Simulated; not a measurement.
# ZnH2S2 (model structure): second-harmonic generation and kin

How strongly does ZnH2S2 (model structure) double the frequency of light? The cell was made here by substitution or stacking, whether or not such a phase is known.

Method: DFT, PBE, plane-wave PAW, default files, scalar-relativistic, independent-particle optical response without local fields.

**1. Set-up**

The cell holds 5 atoms: 1 Zn, 2 S and 2 H. Its edges and angles: a = 3.942 Å, b = 3.942 Å, c = 33.445 Å, α = 90.0°, β = 90.0°, γ = 62.1°. All O replaced by S in a single layer of ZnH2O2. Vacuum lies along c. The height across the vacuum is the one that the program set for its solve, not the one typed.

**2. Relaxation**

The structure was built or cut out here, so it is relaxed before any spectrum is computed.

This step: DFT, PBE, plane-wave PAW, default files, scalar-relativistic, relaxation.

input.yaml

```yaml
crystal:
  lattice:
    - [3.94244933, 0.0, 0.0]
    - [1.84706976, 3.48299298, 0.0]
    - [0.0, 0.0, 19.94594595]
  atoms:
    - { symbol: Zn, position: [0.0, 0.0, 0.5] }
    - { symbol: S, position: [0.35862698, 0.25933298, 0.43365282] }
    - { symbol: S, position: [0.74066702, 0.64137302, 0.56634718] }
    - { symbol: H, position: [0.46454959, 0.12078159, 0.37910964] }
    - { symbol: H, position: [0.87921841, 0.53545041, 0.62089036] }
  periodic: [true, true, false]
kpoints:
  mp_grid: { grid: [8, 8, 1] }
scf:
  occupations: { method: fermi_dirac, width: 0.05 }
hamiltonian:
  xc: pbe
  pseudopotentials: { kind: paw }
output:
  forces: true
  stress: true
relax:
  f_tol: 0.02
  max_steps: 50
  cell: {}
```

Launch:

```
$ dft run input.yaml --threads 4 --pin off --max-ram 8192MiB --backend cpu --events-out ev --progress --plain --runs-dir out
```

Numbers of over 12 decimals in the logs are rounded to 6 here.

The program printed:

```text
[...]
cell:  # Å, volume = 495.6391 Å³
    - [3.741855, -0.905124, 0]
    - [0.953449, 3.729834, 0]
    - [0, 0, 33.445090]
  atoms:
    - { symbol: Zn, position: [-0.160703, 0.160703, 0.298189] }
    - { symbol: S, position: [0.337877, 0.201286, 0.257321] }
    - { symbol: S, position: [0.798714, 0.662123, 0.339058] }
    - { symbol: H, position: [0.342868, -0.124306, 0.241690] }
    - { symbol: H, position: [1.124306, 0.657132, 0.354689] }
[key lines of the parts left out:]
SCF converged after 8 iterations
Free energy (F): -5156.920598 eV
Fermi energy:    -4.381222 eV
P = ½ c Tr σ = 0.0016 N/m
```

It took 46 s on 4 threads of Intel Xeon 6975P-C (Granite Rapids), shared host; peak memory 0.78 GiB; 2.8 min of CPU time.

With the open boundary the program solves in a cell lengthened to 33.4 Å along the normal; volumes below are of that cell.

The steps of the relaxation:

| step | energy less that of the first step (eV) | largest force component (eV/Å) | volume (Å³) |
| --- | --- | --- | --- |
| 1 | 0.0000 | 5.6749 | 459.25 |
| 2 | -0.7383 | 1.6075 | 457.59 |
| 3 | -0.8268 | 0.6675 | 454.79 |
| 4 | -0.9460 | 0.4051 | 452.77 |
| 5 | -1.0555 | 0.3325 | 453.32 |
| 6 | -1.1444 | 0.8331 | 454.23 |
| 7 | -1.2889 | 0.4566 | 462.10 |
| 8 | -1.3967 | 0.1882 | 468.83 |
| 9 | -1.4483 | 0.1178 | 471.54 |
| 10 | -1.4870 | 0.2917 | 474.82 |
| 11 | -1.4970 | 0.0678 | 481.92 |
| 12 | -1.4587 | 0.6118 | 473.48 |
| 13 | -1.4980 | 0.0399 | 479.52 |
| 14 | -1.4991 | 0.0104 | 479.80 |
| 15* | -1.5334 | 0.0126 | 479.80 |
| 16 | -1.5488 | 0.0303 | 485.53 |
| 17 | -1.5588 | 0.1033 | 493.07 |
| 18 | -1.5598 | 0.0284 | 495.79 |
| 19 | -1.5600 | 0.0180 | 495.64 |
| 20* | -1.5626 | 0.0183 | 495.64 |

Relaxation steps marked * repeat the geometry before them on a plane-wave basis chosen anew for their cell, so energy and pressure can jump there. Relaxation step 12 was tried and not accepted.

Forces are held to the 2 operations that the run works with; a distortion that breaks them can't arise in this run.

| cell as run | before | after | change |
| --- | --- | --- | --- |
| a (Å) | 3.942 | 3.850 | -2.4 % |
| b (Å) | 3.942 | 3.850 | -2.4 % |
| γ (°) | 62.06 | 89.26 | +43.8 % |

The atoms that moved most (Å, along periodic axes as changes of fractional coordinates times the final cell, across vacuum about the mean position):

```csv
atom,dx,dy,dz,length
H5,1.033,0.232,-0.522,1.180
H4,-0.689,-0.804,0.522,1.180
Zn1,-0.448,0.745,0.000,0.869
S2,-0.133,-0.198,-0.044,0.242
S3,0.237,0.025,0.044,0.242
```

The relaxation ends with a largest force component of 0.018 eV/Å.

**3. Ground state and bands**

First the ground state: is it a metal or has it a gap?

This step: DFT, PBE, plane-wave PAW, default files, scalar-relativistic, ground state.

input.yaml

```yaml
crystal:
  lattice:
    - [3.741854719, -0.9051240989, 0.0]
    - [0.9534493689, 3.7298338668, 0.0]
    - [0.0, 0.0, 18.78]
  atoms:
    - { symbol: Zn, position: [-0.1607028097, 0.1607028097, 0.5] }
    - { symbol: S, position: [0.3378773994, 0.2012861761, 0.427217168] }
    - { symbol: S, position: [0.7987138239, 0.6621226006, 0.572782832] }
    - { symbol: H, position: [0.3428675981, -0.1243059882, 0.399381214] }
    - { symbol: H, position: [1.1243059882, 0.6571324019, 0.600618786] }
kpoints:
  mp_grid: { grid: [7, 7, 1] }
  band_path:
    path:
      - [0.0, 0.0, 0.0]
      - [0.49361508, -0.49361508, 0.0]
      - [0.50638492, 0.49361508, 0.0]
      - [0.5, 0.5, 0.0]
      - [0.0, 0.0, 0.0]
    npoints: 15
scf:
  occupations: { method: fermi_dirac, width: 0.05 }
  n_extra_bands: 9
hamiltonian:
  xc: pbe
  pseudopotentials: { kind: paw }
output:
  forces: true
  stress: true
  populations: true
  write_bands: true
```

The program printed:

```text
[...]
Crystal: 5 atoms, lattice volume = 278.310 Å³
Basis set: ecut = 420 eV, 5479 PW (Γ), exchange–correlation on 54×54×256 points (8 copies of the dense FFT grid, shifted against one another)
Bands: 22, of which v1, the nominal top of the filled ones, is band 13 counted from 1 (12 counted from 0)
[...]
k-points: 16 of 49 (time reversal used)
[...]
SCF 1 converged in 8 iterations: F = -5156.920406 eV  dr2 = 5.23e-10
[...]
SCF converged after 8 iterations
[...]
Free energy (F): -5156.920406 eV
[...]
Fermi energy:    -1.787680 eV
[...]
```

The job ended after 3.7 s (4 threads; peak memory 0.66 GiB).

Read-outs, printed or worked out from the files:

```
free energy                  : -5156.9204 eV
Fermi energy                 : -1.788 eV
gap by band count            : 3.755 eV
electrons                    : 26
symmetry operations          : 2
gap on the k-mesh            : 3.755 eV
gap on the path              : 3.755 eV
least direct gap on the path : 3.755 eV
```

There is a gap, 3.75 eV on the path. The cell is left with forces up to 0.02 eV/Å after its relaxation.

**4. Spectrum**

With the density converged, the vertical transitions are summed over the zone.

This step: DFT, PBE, plane-wave PAW, default files, scalar-relativistic, independent-particle optical response without local fields.

input.yaml, the sections that differ from step 3:

```yaml
kpoints:
  mp_grid: { grid: [7, 7, 1] }
scf:
  occupations: { method: fixed }
output:
  optics:
    e_range: [0, 10]
    de: 0.05
    sigma: 0.1
    nscf_kmesh: { grid: [10, 10, 1] }
    bands: { spectra_wanted_up_to: 10 }
# crystal, hamiltonian: as in step 3
```

The program printed:

```text
[...]
Crystal: 5 atoms, lattice volume = 278.310 Å³
Basis set: ecut = 420 eV, 5479 PW (Γ)
Bands: 18, of which v1, the nominal top of the filled ones, is band 13 counted from 1 (12 counted from 0)
Symmetry: 2 space group operations
[...]
k-points: 16 of 49 (time reversal used)
[...]
SCF iter   1: F=—  HF=-5156.919189 eV  |F-HF|=—  |Δ(HF+E_count)|=         —  Δρ=9.95e-4  dr2=2.21e-3  ethr=1.77e-3  ⟨swp⟩=4.6  Hψ=1451  notcnv=0  defer=37
[...]
SCF iter  10: F=-5156.920467 eV  HF=-5156.920467 eV  |F-HF|=1.82e-12  |Δ(HF+E_count)|=  3.00e-11  Δρ=2.86e-8  dr2=1.60e-12  ethr=1.00e-12  ⟨swp⟩=11.2  Hψ=1535  notcnv=0
SCF 1 converged in 10 iterations: F = -5156.920467 eV  dr2 = 1.60e-12
[...]
NSCF: frozen V_eff on 31 k-points
[...]
output.optics: what the bands over the 38 summed would add to eps1, eps2 and the energy-loss function is held between a lower and an upper bound (10 Lanczos steps). eps1, eps2 and their loss function (loss_summed_bands) are given on every row as the summed bands alone make them. Along an axis, on a row where the two bounds hold the loss function to about 1 % of the greater of itself and 0.5 % of |1/eps|, its cell (loss_completed) is given, with the completed eps1 and eps2 that it is formed of (a cell that is left empty reads nan in the table and null in the record). The two bounds hold it so along every axis on all 201 rows up to 10.000 eV. [rest of the remark cut]
SCF converged after 10 iterations
Free energy (F): -5156.920467 eV
[...]
Internal energy: -5156.920467 eV  (E = F + TS)
E sigma→0 (E₀):  -5156.920467 eV
Fermi energy:    -3.706060 eV
[...]
--- Band table (eV; the first three rows and the last of 16) ---
  k-point 0: bands = [... 9 lower, -5.2861, -4.2183, -4.0286, -3.7061, 0.0486, 0.7052, 1.1740, 1.5586, ... 1 higher]
  k-point 1: bands = [... 9 lower, -5.4976, -4.5824, -4.0800, -3.7277, 0.4392, 0.9079, 1.6516, 1.9889, ... 1 higher]
  k-point 2: bands = [... 9 lower, -6.1439, -4.8199, -4.0542, -3.8345, 0.7733, 1.1054, 2.1630, 2.7459, ... 1 higher]
  k-point 15: bands = [... 9 lower, -7.4313, -5.5688, -4.8069, -4.6629, 1.6925, 2.0347, 2.0506, 2.2525, ... 1 higher]
```

Run time: 12 s. Hardware: 4 threads; peak memory 0.93 GiB; 46 s of CPU time.

Reading the cycles: dr2 is the Hartree energy of the density residual (eV), the measure of convergence; HF is the Harris–Foulkes estimate of the energy, which meets the free energy F at convergence.

Numbers from this step:

```
static polarisability along x                         : 1.619 Å
onset (0.5 % absorbance, or the direct gap if higher) : 3.773 eV
strongest absorbance peak                             : 7.802 eV
peak absorbance                                       : 13.87 %
least direct gap on the mesh                          : 3.755 eV
bands summed                                          : 38
spectra valid up to                                   : 13.92 eV
program's estimate of the k-sum error in Im epsilon   : 0.19 %
electrons in the f-sum                                : 13.55
```

The absorbance of the free sheet has structure finer than the step of the table below, so its rows give means over 0.25 eV, whole bins alone (the curve runs from 0 to 10 eV). Peaks (eV: height): E ∥ x 4.850: 10.7, 6.250: 11.7, 6.600: 11.5, 7.800: 13.9; E ∥ y 4.850: 11.2, 6.600: 13.7, 7.800: 12.7.

Absorbance of the free sheet against photon energy; means over each step:

| photon energy (eV) | E ∥ x (%) | E ∥ y (%) |
| --- | --- | --- |
| 3.25 | 0 | 0 |
| 3.50 | 0.00514 | 0.00188 |
| 3.75 | 0.400 | 0.152 |
| 4.00 | 0.879 | 0.700 |
| 4.25 | 1.82 | 2.11 |
| 4.50 | 3.23 | 3.09 |
| 4.75 | 7.86 | 7.96 |
| 5.00 | 9.22 | 9.04 |
| 5.25 | 8.17 | 7.67 |
| 5.50 | 7.37 | 6.75 |
| 5.75 | 8.06 | 7.64 |
| 6.00 | 9.11 | 10.0 |
| 6.25 | 11.0 | 10.9 |
| 6.50 | 10.4 | 11.7 |
| 6.75 | 10.8 | 12.0 |
| 7.00 | 9.96 | 9.24 |
| 7.25 | 9.98 | 9.00 |
| 7.50 | 9.25 | 9.23 |
| 7.75 | 13.0 | 11.7 |
| 8.00 | 13.3 | 12.0 |
| 8.25 | 12.0 | 11.7 |
| 8.50 | 10.8 | 11.7 |
| 8.75 | 9.46 | 9.84 |
| 9.00 | 8.39 | 8.75 |
| 9.25 | 8.94 | 9.64 |
| 9.50 | 10.0 | 10.2 |
| 9.75 | 9.50 | 10.00 |

**5. Second-order susceptibility**

Perturbation theory gives the static χ(2) as a third derivative of the energy, with local fields and without empty bands; it vanishes with a centre of inversion.

This step: DFT, PBE, plane-wave PAW, default files, scalar-relativistic, static second-order response by perturbation theory.

input.yaml, as its differences from that of step 4:

```diff
@@ -11,2 +11,3 @@
     - { symbol: H, position: [1.1243059882, 0.6571324019, 0.600618786] }
+  periodic: [true, true, false]
 kpoints:
@@ -18,8 +19,3 @@
   pseudopotentials: { kind: paw }
-output:
-  optics:
-    e_range: [0, 10]
-    de: 0.05
-    sigma: 0.1
-    nscf_kmesh: { grid: [10, 10, 1] }
-    bands: { spectra_wanted_up_to: 10 }
+dielectric:
+  raman: true
```

The program printed:

```text
[...]
Crystal: 5 atoms, lattice volume = 464.717 Å³
Basis set: ecut = 420 eV, 9125 PW (Γ), exchange–correlation on 54×54×432 points (8 copies of the dense FFT grid, shifted against one another)
Bands: 18, of which v1, the nominal top of the filled ones, is band 13 counted from 1 (12 counted from 0)
[...]
k-points: 25 of 49 (irreducible under 1 space group operation, time reversal used)
[...]
SCF 1 converged in 9 iterations: F = -5156.920396 eV  dr2 = 3.30e-11
[...]
DFPT response loops at Γ: preconditioner auto → none (the input reference at scf.mixing.eps_inf says where Resta's filter doesn't serve); β = 0.50; Broyden in place of MSR1
[...]
Bands: 14, of which v1, the nominal top of the filled ones, is band 13 counted from 1 (12 counted from 0)
k-points: 32 of 64 (irreducible under 1 space group operation, time reversal used)
[...]
SCF 1 converged in 6 iterations: F = -5156.917703 eV  dr2 = 7.70e-11
[...]
WARN: field response: the Raman tensors and χ⁽²⁾ stand inside a basis, whose 8×8×1 points do not settle the susceptibility there: take them as unconverged, whatever they are read to err by, and compare with a denser kpoints.mp_grid
WARN: field response: inside a basis, on 8×8×1 points, no mesh in reach settles it: take ε∞, Z* and everything formed from them with what they may err, as stated (eps_inf_uncertainty, zstar_uncertainty_e), and compare with field_mesh: kpoints on a denser kpoints.mp_grid
SCF converged after 9 iterations
Free energy (F): -5156.920396 eV
[...]
Fermi energy:    -6.305797 eV
[...]
ε∞ (high-frequency dielectric tensor):
[...]
α∞ (the layer's polarisability for a field applied outside it; Å, Gaussian; ε∞ is over the cell's 31.358 Å):
[...]
solved inside a basis spanned on kpoints, on 8×8×1 k-points, which do not settle them: ε∞ is read to err by 4.2e-3, Z* by 1.6e-2 e (field_mesh: kpoints solves on kpoints); Z* is corrected for what the basis lacks
[...]
```

It took 2 min on 4 threads; peak memory 2 GiB.

This step gave:

| Property | Result |
| --- | --- |
| largest chi(2) component at low energy | 5.071 nm pm/V |

Static second-order susceptibility, cell value times cell height. Chi2, by row:

| component | χ(2) (nm·pm/V) |
| --- | --- |
| xxx | 5.07 |
| xxy | -0.79 |
| xxz | -0.74 |
| xyy | -2.73 |
| xyz | 0.39 |
| yyy | -3.1 |
| yyz | 0.74 |
| yzz | -0.06 |

**6. Results**

```
gap on the path                                                      : 3.75 eV
least direct gap on the path                                         : 3.75 eV
static polarisability along x                                        : 1.62 Å
onset (0.5 % absorbance, or the direct gap if higher)                : 3.77 eV
strongest absorbance peak                                            : 7.80 eV
peak absorbance                                                      : 13.9 %
largest chi(2) component at low energy (second-order susceptibility) : 5.07 nm pm/V
```

In words: The largest component at low energy is 5.07 nm pm/V. In the base spectrum excitons and phonon-assisted transitions are missing, and so are local fields; PBE gaps are as a rule too small, which pulls the onset down and the polarisability up. In the base run ε includes the program's bounded estimate of what the bands above those summed add. In the base run the cell is 18.8 Å high, and the in-plane polarisability is (ε − 1) times that height over 4π; a run in another cell uses its own height.

[Logs are printed without paths, hosts, clocks, repeated set-up lines and the standing remarks that a program may print on its own settings, such as how far it seeks lower states.]

[Hosts, paths, dates, database ids (printed as entryN), source tags and the programs' standing remarks are cut or masked in the printed files.]
